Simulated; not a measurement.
**LiTiTe2 (P-3m1): how robust is the cRPA U?**

Wanted: the sensitivity and cost of U and J for LiTiTe2 (P-3m1).

Main program and level: unnamed code; constrained RPA on LDA, plane waves, PAW.

**1. Starting point**

It takes space group P-3m1 (No. 164, trigonal). The conventional cell has a = 4.002 Å, b = 4.002 Å, c = 6.879 Å, α = 90.00°, β = 90.00°, γ = 120.00°. Nearest to Li lie 6 Te at 2.93 Å. Nearest to Ti lie 6 Te at 2.83 Å. Te has 3 Ti at 2.83 Å and 3 Li at 2.93 Å nearest. Farther neighbours and most contacts between anions are not listed.

The cell and positions are those that the Materials Project relaxed with its own functionals (PBE, PBE+U or r2SCAN), kept fixed. Spin-orbit coupling is left out unless a step names it. The default PAW set here is soft_2. Its files were made with PBE.

**2. Base: Ti t2g, bands v1 to c2, 6×6×4 mesh, medium accuracy**

Constrained RPA screens the interaction with every transition except those inside the target bands, which a later many-body model would treat itself.

The input, input.yaml:

```yaml
crystal:
  lattice:
    - [2.82994423, -2.82994426, 1.0e-08]
    - [-2.82994423, 1.0e-08, -2.82994426]
    - [3.97133157, 3.97133151, -3.97133151]
  atoms:
    - { symbol: Li, position: [0.0, 0.0, 0.5] }
    - { symbol: Ti, position: [0.0, 0.0, 0.0] }
    - { symbol: Te, position: [0.33333333, 0.66666667, 0.23863635] }
    - { symbol: Te, position: [0.66666667, 0.33333333, 0.76136365] }
kpoints:
  mp_grid: { grid: [6, 6, 4] }
hamiltonian:
  xc: lda
scf:
  occupations: { method: gaussian, width: 0.08 }
  n_extra_bands: 19
  max_iter: 150
output:
  crpa:
    kmesh: [6, 6, 4]
    target_bands: [v1, c2]
    projections: [{ species: Ti, l: d, shell: 3, orbitals: [dxz, dyz, dxy] }]
  local_orbitals:
    kmesh: [6, 6, 4]
    orbitals: [{ species: Ti, l: d, shell: 3, orbitals: [dxz, dyz, dxy] }]
    window: { bands: [v1, c2] }
    seedname: lo
```

Run with:

```
$ dft run input.yaml --threads 4 --pin off --max-ram 9216MiB --backend cpu --events-out ev --progress --plain --runs-dir out
```

Numbers of over 12 decimals in the logs are rounded to 6 here.

What it wrote:

```text
scf.n_extra_bands = 19 over 24 filled bands (N_el = 47.0): the run solves 43 bands
Engine: dft, aarch64-unknown-linux-gnu
Pseudopotentials: kind: paw
Pseudopotential: Li, paw, valence charge 3, recommended cutoff 420 eV (normal), Li.paw
Pseudopotential: Ti, paw, valence charge 12, recommended cutoff 420 eV (normal), Ti.paw
Pseudopotential: Te, paw, valence charge 16, recommended cutoff 420 eV (normal), Te.paw
Functional definition: SPW92
  exchange = slater_x
  correlation = pw_c
Crystal: 4 atoms, lattice volume = 95.414 Å³
Basis set: ecut = 420 eV, 1883 PW (Γ)
Bands: 43, of which v1, the nominal top of the filled ones, is band 24 counted from 1 (23 counted from 0)
Symmetry: 12 space group operations
Space group: P-3m1 (ITA 164), of the structure as read, at distance tolerance 4.6e-5 Å
k-points: 24 of 144
Non-local potential: Li, projectors of the file, l = 0: 3, l = 1: 2, l = 2: 1
Non-local potential: Ti, projectors of the file, l = 0: 3, l = 1: 2, l = 2: 3, l = 3: 1
Non-local potential: Te, projectors of the file, l = 0: 2, l = 1: 2, l = 2: 2, l = 3: 2
PAW form: soft (Blöchl's): semilocal exchange-correlation on the pseudo side does not see the compensation charge
PAW frozen core: Ti, regenerated for the run's functional, and the local potential with it (the file was generated under x = pbe(κ = 0.804, μ = 0.219515), c = pbe(β = 0.066725))
PAW frozen core: Te, regenerated for the run's functional, and the local potential with it (the file was generated under x = pbe(κ = 0.804, μ = 0.219515), c = pbe(β = 0.066725))
PAW one-centre angular grid: Li, 110 points (default); XC on 64 Gauss nodes
PAW one-centre angular grid: Ti, 590 points (default); XC on 64 Gauss nodes
PAW one-centre angular grid: Te, 590 points (default); XC on 64 Gauss nodes
Initial density: superposition of atomic densities (neutral atoms: chi_scale 0, normalization atom), corrected by the library's trained network
Initial wavefunctions: pseudopotential atomic-orbital guess
Functional: x = slater, c = lda
SCF iter   1: F=—  HF=-16309.654787 eV  |F-HF|=—  |Δ(HF+E_count)|=         —  Δρ=5.38e-3  dr2=1.10e-2  ethr=1.77e-3  ⟨swp⟩=6.0  Hψ=5040  notcnv=0  defer=168
preconditioner: auto → Kerker (q_TF=auto, 2.425 Å⁻¹)  [metal: Δε(μ)=0.010 eV  Ē_g=11.857 eV  σ=0.080 eV  W_gap=0.07  n_scr=22 (ndim 8)  ℏωp=15.7 eV  f_vac=0.001  D(μ)=5.88/eV (n_scr^D=66)]
SCF iter   2: F=—  HF=-16309.648471 eV  |F-HF|=—  |Δ(HF+E_count)|=   6.32e-3  Δρ=2.77e-3  dr2=3.33e-3  ethr=2.34e-5  ⟨swp⟩=2.4  Hψ=1818  notcnv=0  defer=199
SCF iter   3: F=—  HF=-16309.647199 eV  |F-HF|=—  |Δ(HF+E_count)|=   1.27e-3  Δρ=4.99e-4  dr2=2.75e-4  ethr=7.08e-6  ⟨swp⟩=2.2  Hψ=1252  notcnv=0  defer=199
[...]
SCF 1 converged in 7 iterations: F = -16309.647151 eV  dr2 = 2.69e-8
[...]
NSCF: frozen V_eff on 27 k-points
NSCF: frozen V_eff on 24 k-points
[...]
cRPA screening: q 1/144
cRPA screening: q 2/144
cRPA screening: q 4/144 (q-point 3)
cRPA screening: q 5/144
cRPA screening: q 11/144 (q-point 6)
cRPA screening: q 17/144 (q-point 7)
cRPA screening: q 23/144 (q-point 8)
cRPA screening: q 29/144 (q-point 9)
cRPA screening: q 35/144 (q-point 10)
cRPA screening: q 41/144 (q-point 11)
cRPA screening: q 47/144 (q-point 12)
[...]
cRPA screening: q 125/144 (q-point 36)
cRPA screening: q 137/144 (q-point 57)
cRPA screening: q 139/144 (q-point 58)
cRPA screening: q 143/144 (q-point 59)
SCF converged after 7 iterations
Free energy (F): -16309.647151 eV
Harris-Foulkes:  -16309.647151 eV  (|F-HF|=1.78e-8)
Internal energy: -16309.628171 eV  (E = F + TS)
E sigma→0 (E₀):  -16309.637661 eV
Entropy (-TS):   -0.018981 eV (-4.745 meV/atom)
Fermi energy:    9.121270 eV
--- Per-component energies (eV) ---
  E_band       = -795.199419
  E_kinetic    = 656.324731
  E_local      = -3867.862868  (includes V_loc(G=0)·N_el)
  E_nonlocal   = -628.821233
  E_hartree    = 2170.337908
  E_xc         = -354.989056
  E_vxc        = -345.300188  (∫ρ·V_xc dr)
  E_paw        = -10038.836784  (= ΣΔE_a)
  E_vpaw       = -950.212403  (= ΣTr[D̂ρ^β])
  E_aug_tail   = -0.000203  (compensation charges beyond the density's cutoff)
  E_ewald      = -4247.463938
  E_core_change = 1.683273  (= ΣΔE_core)
  E_smearing   = -0.018981  (= −TS)
  E_closure    = -0.000000  (closes the sum)
  Σ components = -16309.647151   (vs F -16309.647151, Δ=0.00e0)
--- Band table (eV; the first three rows and the last of 24) ---
  k-point 0: bands = [... 20 lower, 8.3755, 8.8497, 8.8497, 9.1450, 9.1450, 9.2003, 11.3601, 11.3601, ... 15 higher]
  k-point 1: bands = [... 20 lower, 7.2901, 8.8017, 8.8017, 9.1365, 9.1365, 9.5076, 11.4387, 11.4387, ... 15 higher]
  k-point 2: bands = [... 20 lower, 6.8220, 8.7581, 8.7581, 9.1232, 9.1232, 9.5859, 11.5235, 11.5235, ... 15 higher]
  k-point 23: bands = [... 20 lower, 5.5922, 6.8292, 6.8292, 9.4701, 9.5925, 9.5925, 11.1818, 11.1818, ... 15 higher]
--- cRPA (band scheme, projected local orbitals): target bands 24..26 (1-based), 3 Wannier function(s), 6×6×4 mesh, 52 bands' worth read of 57 solved, ecut_chi 136.0 eV, v(q+G=0) probe_charge, pair densities all_electron ---
  bands read: the sum over 52 bands ends inside a degenerate multiplet in 1 slot, whose members it reads at an even weight; the widest, k=0: bands 52 to 53 (counted from 1) at 1/2 each
  χ-basis size per q: N_G = 336..360
  window electrons = 1.0000, filled by tetrahedron_uncorrected; constrained ε̄⁻¹(q = 0, 0) head = 0.038688; min gauge Gram eig = 0.6474
  Kanamori averages over each shell's own Wannier functions (sites counted from 0, functions from 1):
    Site 1, 3D, 3 of 5 d orbitals (Wannier functions 1, 2, 3; wannier90's mr 2, 3, 5):
      screened: U = 1.5112 eV, U' = 0.9138 eV, J = 0.2887 eV
      screened, to within: U = 2.5e-3 eV, U' = 2.5e-3 eV, J = 5.5e-4 eV
      bare: V = 12.2081 eV, V' = 11.3480 eV, J = 0.4094 eV
  Hermiticity witness max|P − P†| over intra, direct and exchange elements: 7.11e-15 eV (screened), 5.45e-25 eV (bare)
  Reality witness max|Im| over intra, direct and exchange elements: 9.18e-22 eV (screened), 1.53e-19 eV (bare)
```

The job ended after 4.2 min (4 threads of Arm Neoverse V1, shared host; peak memory 0.86 GiB; 17 min of CPU time).

This step gave:

- U: 1.511 eV
- U prime (inter-orbital): 0.9138 eV
- J: 0.2887 eV
- bare V: 12.21 eV
- bare J: 0.4094 eV
- stated bound on U: 0.002426 eV
- U over bare V: 0.1238
- electrons in the window: 1.000
- head of the constrained inverse dielectric matrix: 0.03869
- least eigenvalue of the projection's overlap: 0.6474
- target functions: 3
- bands in the sums: 52
- r.m.s. miss of the model bands: 0.03322 eV
- width of the target bands: 1.594 eV
- weight of the projected orbitals in the window: 0.8724

On the Ti t2g shell, screening brings the on-site interaction from 12.2 eV down to U = 1.51 eV.

**3. Changed: 6×6×2 mesh**

input.yaml, the sections that differ from step 2:

```yaml
output:
  crpa:
    kmesh: [6, 6, 2]
    target_bands: [v1, c2]
    projections: [{ species: Ti, l: d, shell: 3, orbitals: [dxz, dyz, dxy] }]
# crystal, kpoints, hamiltonian, scf: as in step 2
```

What it wrote:

```text
[...]
Crystal: 4 atoms, lattice volume = 95.414 Å³
Basis set: ecut = 420 eV, 1883 PW (Γ)
Bands: 43, of which v1, the nominal top of the filled ones, is band 24 counted from 1 (23 counted from 0)
[... 1 set-up line as in the run before ...]
[...]
k-points: 24 of 144
[...]
SCF iter   1: F=—  HF=-16309.654787 eV  |F-HF|=—  |Δ(HF+E_count)|=         —  Δρ=5.38e-3  dr2=1.10e-2  ethr=1.77e-3  ⟨swp⟩=6.0  Hψ=5040  notcnv=0  defer=168
[...]
SCF iter   7: F=-16309.647151 eV  HF=-16309.647151 eV  |F-HF|=1.78e-8  |Δ(HF+E_count)|=   4.31e-8  Δρ=2.90e-6  dr2=2.69e-8  ethr=2.13e-10  ⟨swp⟩=11.2  Hψ=5356  notcnv=0
SCF 1 converged in 7 iterations: F = -16309.647151 eV  dr2 = 2.69e-8
[...]
NSCF: frozen V_eff on 14 k-points
[...]
cRPA screening: q 1/72
cRPA screening: q 2/72
cRPA screening: q 3/72
cRPA screening: q 9/72 (q-point 4)
cRPA screening: q 15/72 (q-point 5)
[...]
SCF converged after 7 iterations
Free energy (F): -16309.647151 eV
[...]
Internal energy: -16309.628171 eV  (E = F + TS)
E sigma→0 (E₀):  -16309.637661 eV
Entropy (-TS):   -0.018981 eV (-4.745 meV/atom)
Fermi energy:    9.121270 eV
[...]
--- Band table (eV; the first three rows and the last of 24) ---
  k-point 0: bands = [... 20 lower, 8.3755, 8.8497, 8.8497, 9.1450, 9.1450, 9.2003, 11.3601, 11.3601, ... 15 higher]
  k-point 1: bands = [... 20 lower, 7.2901, 8.8017, 8.8017, 9.1365, 9.1365, 9.5076, 11.4387, 11.4387, ... 15 higher]
  k-point 2: bands = [... 20 lower, 6.8220, 8.7581, 8.7581, 9.1232, 9.1232, 9.5859, 11.5235, 11.5235, ... 15 higher]
  k-point 23: bands = [... 20 lower, 5.5922, 6.8292, 6.8292, 9.4701, 9.5925, 9.5925, 11.1818, 11.1818, ... 15 higher]
[...]
χ-basis size per q: N_G = 336..360
[...]
Site 1, 3D, 3 of 5 d orbitals (Wannier functions 1, 2, 3; wannier90's mr 2, 3, 5):
      screened: U = 1.5211 eV, U' = 0.9233 eV, J = 0.2888 eV
      screened, to within: U = 2.4e-3 eV, U' = 2.4e-3 eV, J = 5.5e-4 eV
      bare: V = 12.2192 eV, V' = 11.3598 eV, J = 0.4090 eV
[...]
```

Elapsed: 84 s, on 4 threads; peak memory 0.69 GiB.

Numbers from this step:

| Item | Value |
| --- | --- |
| U | 1.521 eV |
| U prime (inter-orbital) | 0.9233 eV |
| J | 0.2888 eV |
| bare V | 12.22 eV |
| bare J | 0.4090 eV |
| stated bound on U | 0.002388 eV |
| U over bare V | 0.1245 |
| electrons in the window | 1.000 |
| head of the constrained inverse dielectric matrix | 0.03770 |
| least eigenvalue of the projection's overlap | 0.6474 |
| target functions | 3 |
| bands in the sums | 52 |
| width of the target bands | 1.594 eV |
| weight of the projected orbitals in the window | 0.8724 |

On the Ti t2g shell, screening brings the on-site interaction from 12.2 eV down to U = 1.52 eV.

**4. Changed: 3×3×2 mesh**

Changes to input.yaml since step 3:

```diff
@@ -20,3 +20,3 @@
   crpa:
-    kmesh: [6, 6, 2]
+    kmesh: [3, 3, 2]
     target_bands: [v1, c2]
```

What it wrote:

```text
[...]
Crystal: 4 atoms, lattice volume = 95.414 Å³
Basis set: ecut = 420 eV, 1883 PW (Γ)
Bands: 43, of which v1, the nominal top of the filled ones, is band 24 counted from 1 (23 counted from 0)
[... 1 set-up line as in the run before ...]
[...]
k-points: 24 of 144
[...]
k-point 23: bands = [... 20 lower, 5.5922, 6.8292, 6.8292, 9.4701, 9.5925, 9.5925, 11.1818, 11.1818, ... 15 higher]
[...]
χ-basis size per q: N_G = 336..360
[...]
Site 1, 3D, 3 of 5 d orbitals (Wannier functions 1, 2, 3; wannier90's mr 2, 3, 5):
      screened: U = 1.4745 eV, U' = 0.8588 eV, J = 0.2986 eV
      screened, to within: U = 2.7e-3 eV, U' = 2.7e-3 eV, J = 5.8e-4 eV
      bare: V = 12.5658 eV, V' = 11.6907 eV, J = 0.4183 eV
[...]
[key lines of the parts left out:]
SCF converged after 7 iterations
Free energy (F): -16309.647151 eV
Fermi energy:    9.121270 eV
```

It took 15 s on 4 threads; peak memory 0.57 GiB.

This step gave:

* U: 1.475 eV
* U prime (inter-orbital): 0.8588 eV
* J: 0.2986 eV
* bare V: 12.57 eV
* bare J: 0.4183 eV
* stated bound on U: 0.002639 eV
* U over bare V: 0.1173
* electrons in the window: 1.000
* head of the constrained inverse dielectric matrix: 0.01864
* least eigenvalue of the projection's overlap: 0.6792
* target functions: 3
* bands in the sums: 52
* width of the target bands: 1.594 eV
* weight of the projected orbitals in the window: 0.8724

On the Ti t2g shell, screening brings the on-site interaction from 12.6 eV down to U = 1.47 eV.

**5. Changed: accuracy high**

Changes to input.yaml since step 4:

```diff
@@ -20,4 +20,5 @@
   crpa:
-    kmesh: [3, 3, 2]
+    kmesh: [6, 6, 4]
     target_bands: [v1, c2]
     projections: [{ species: Ti, l: d, shell: 3, orbitals: [dxz, dyz, dxy] }]
+    accuracy: high
```

What it wrote:

```text
[...]
Crystal: 4 atoms, lattice volume = 95.414 Å³
Basis set: ecut = 420 eV, 1883 PW (Γ)
Bands: 43, of which v1, the nominal top of the filled ones, is band 24 counted from 1 (23 counted from 0)
[... 1 set-up line as in the run before ...]
[...]
k-points: 24 of 144
[...]
k-point 23: bands = [... 20 lower, 5.5922, 6.8292, 6.8292, 9.4701, 9.5925, 9.5925, 11.1818, 11.1818, ... 15 higher]
[...]
χ-basis size per q: N_G = 336..360
[...]
Site 1, 3D, 3 of 5 d orbitals (Wannier functions 1, 2, 3; wannier90's mr 2, 3, 5):
      screened: U = 1.5115 eV, U' = 0.9140 eV, J = 0.2888 eV
      screened, to within: U = 1.8e-4 eV, U' = 1.8e-4 eV, J = 4.9e-5 eV
      bare: V = 12.2081 eV, V' = 11.3480 eV, J = 0.4094 eV
[...]
[key lines of the parts left out:]
SCF converged after 7 iterations
Free energy (F): -16309.647151 eV
Fermi energy:    9.121270 eV
```

Wall time 8.1 min (4 threads); peak memory 0.93 GiB; 32 min of CPU time.

Numbers from this step:

```
U                                                 : 1.512 eV
U prime (inter-orbital)                           : 0.9140 eV
J                                                 : 0.2888 eV
bare V                                            : 12.21 eV
bare J                                            : 0.4094 eV
stated bound on U                                 : 1.75e-4 eV
U over bare V                                     : 0.1238
electrons in the window                           : 1.000
head of the constrained inverse dielectric matrix : 0.03869
least eigenvalue of the projection's overlap      : 0.6474
target functions                                  : 3
bands in the sums                                 : 52
width of the target bands                         : 1.594 eV
weight of the projected orbitals in the window    : 0.8724
```

On the Ti t2g shell, screening brings the on-site interaction from 12.2 eV down to U = 1.51 eV.

**6. Changed: sums over states on smooth products**

Changes to input.yaml since step 5:

```diff
@@ -23,2 +23,5 @@
     projections: [{ species: Ti, l: d, shell: 3, orbitals: [dxz, dyz, dxy] }]
-    accuracy: high
+    accuracy: sum_over_states
+    pair_densities: pseudo
+    n_empty_bands: 48
+    ecut_chi: 136
```

What it wrote:

```text
[...]
Crystal: 4 atoms, lattice volume = 95.414 Å³
Basis set: ecut = 420 eV, 1883 PW (Γ)
Bands: 43, of which v1, the nominal top of the filled ones, is band 24 counted from 1 (23 counted from 0)
[... 1 set-up line as in the run before ...]
[...]
k-points: 24 of 144
[...]
χ-basis size per q: N_G = 336..360
[...]
U and J over all bands: no bound (output.crpa.accuracy: sum_over_states); those below are of the sums over the bands read on the sphere of ecut_chi alone
[...]
Site 1, 3D, 3 of 5 d orbitals (Wannier functions 1, 2, 3; wannier90's mr 2, 3, 5):
      screened: U = 1.5983 eV, U' = 0.8813 eV, J = 0.3467 eV
      bare: V = 12.2081 eV, V' = 11.3480 eV, J = 0.4094 eV
[...]
[key lines of the parts left out:]
SCF converged after 7 iterations
Free energy (F): -16309.647151 eV
Fermi energy:    9.121270 eV
```

Run time: 48 s. Hardware: 4 threads; peak memory 0.74 GiB; 3 min of CPU time.

This variant gives U = 1.60 eV against 1.51 eV. It is a finite sum over empty states with no bound on its error and stays out of the table below.

**7. Changed: spin-orbit coupling, which the program doesn't serve**

This step: constrained RPA on LDA with spin-orbit coupling, plane waves, PAW.

Changes to input.yaml since step 6:

```diff
@@ -18,2 +18,5 @@
   max_iter: 150
+magnetization:
+  noncollinear: true
+  spin_orbit: true
 output:
@@ -23,5 +26 @@
     projections: [{ species: Ti, l: d, shell: 3, orbitals: [dxz, dyz, dxy] }]
-    accuracy: sum_over_states
-    pair_densities: pseudo
-    n_empty_bands: 48
-    ecut_chi: 136
```

What it wrote:

```text
Error: output.crpa with magnetization.noncollinear: true — the cRPA pipeline runs scalar-band solve channels only (unpolarised or collinear) — spinor oscillator elements are not implemented; use a collinear or unpolarised deck, or drop the output.crpa: request
```

Run time: 0.03 s. Hardware: 4 threads; peak memory 0.033 GiB.

The input was rejected at the start.

The program's message: “Error: output.crpa with magnetization.noncollinear: true — the cRPA pipeline runs scalar-band solve channels only (unpolarised or collinear) — spinor oscillator elements are not implemented; use a col …”

The fault put into this input: spin-orbit coupling, which the program doesn't serve.

**8. Side by side**

Times are wall times on 4 threads of Arm Neoverse V1, shared host, good to a factor of about two.

| run | bare V (eV) | U (eV) | J (eV) | bound on U (eV) | width (eV) | time |
| --- | --- | --- | --- | --- | --- | --- |
| target window | 12.21 | 1.511 | 0.289 | 0.0024 | 1.59 | 4.2 min |
| 6×6×2 mesh | 12.22 | 1.521 | 0.289 | 0.0024 | 1.59 | 84 s |
| 3×3×2 mesh | 12.57 | 1.475 | 0.299 | 0.0026 | 1.59 | 15 s |
| accuracy high | 12.21 | 1.512 | 0.289 | 0.0002 | 1.59 | 8.1 min |

**9. Outcome**

| Quantity | Value |
| --- | --- |
| target window | U 1.51 eV, J 0.29 eV |
| 6×6×2 mesh | U 1.52 eV, J 0.29 eV |
| 3×3×2 mesh | U 1.47 eV, J 0.30 eV |
| accuracy high | U 1.51 eV, J 0.29 eV |

What this shows: 6×6×2 mesh moves U by +0.01 eV at 0.33 times the time. 3×3×2 mesh moves U by −0.04 eV at 0.058 times the time. Accuracy high moves U by +0.0003 eV (within the solver's bounds, for the mean over orbitals). The printed bound covers the solver alone, not the mesh, and no denser mesh than the base was run. The parent state is non-magnetic and the interaction static (zero frequency); U depends on the window and the orbitals, so it belongs to this model alone.

[Paths, hosts, dates, memory and timing lines, banners, echoed tables and standing remarks are left out of the program output.]

[Logs are printed without paths, hosts, clocks, repeated set-up lines and the standing remarks that a program may print on its own settings, such as how far it seeks lower states.]

[Runs of the session that timed out or met a known fault of the program may be left out.]

[Hosts, paths, dates, database ids (printed as entryN), source tags and the programs' standing remarks are cut or masked in the printed files.]
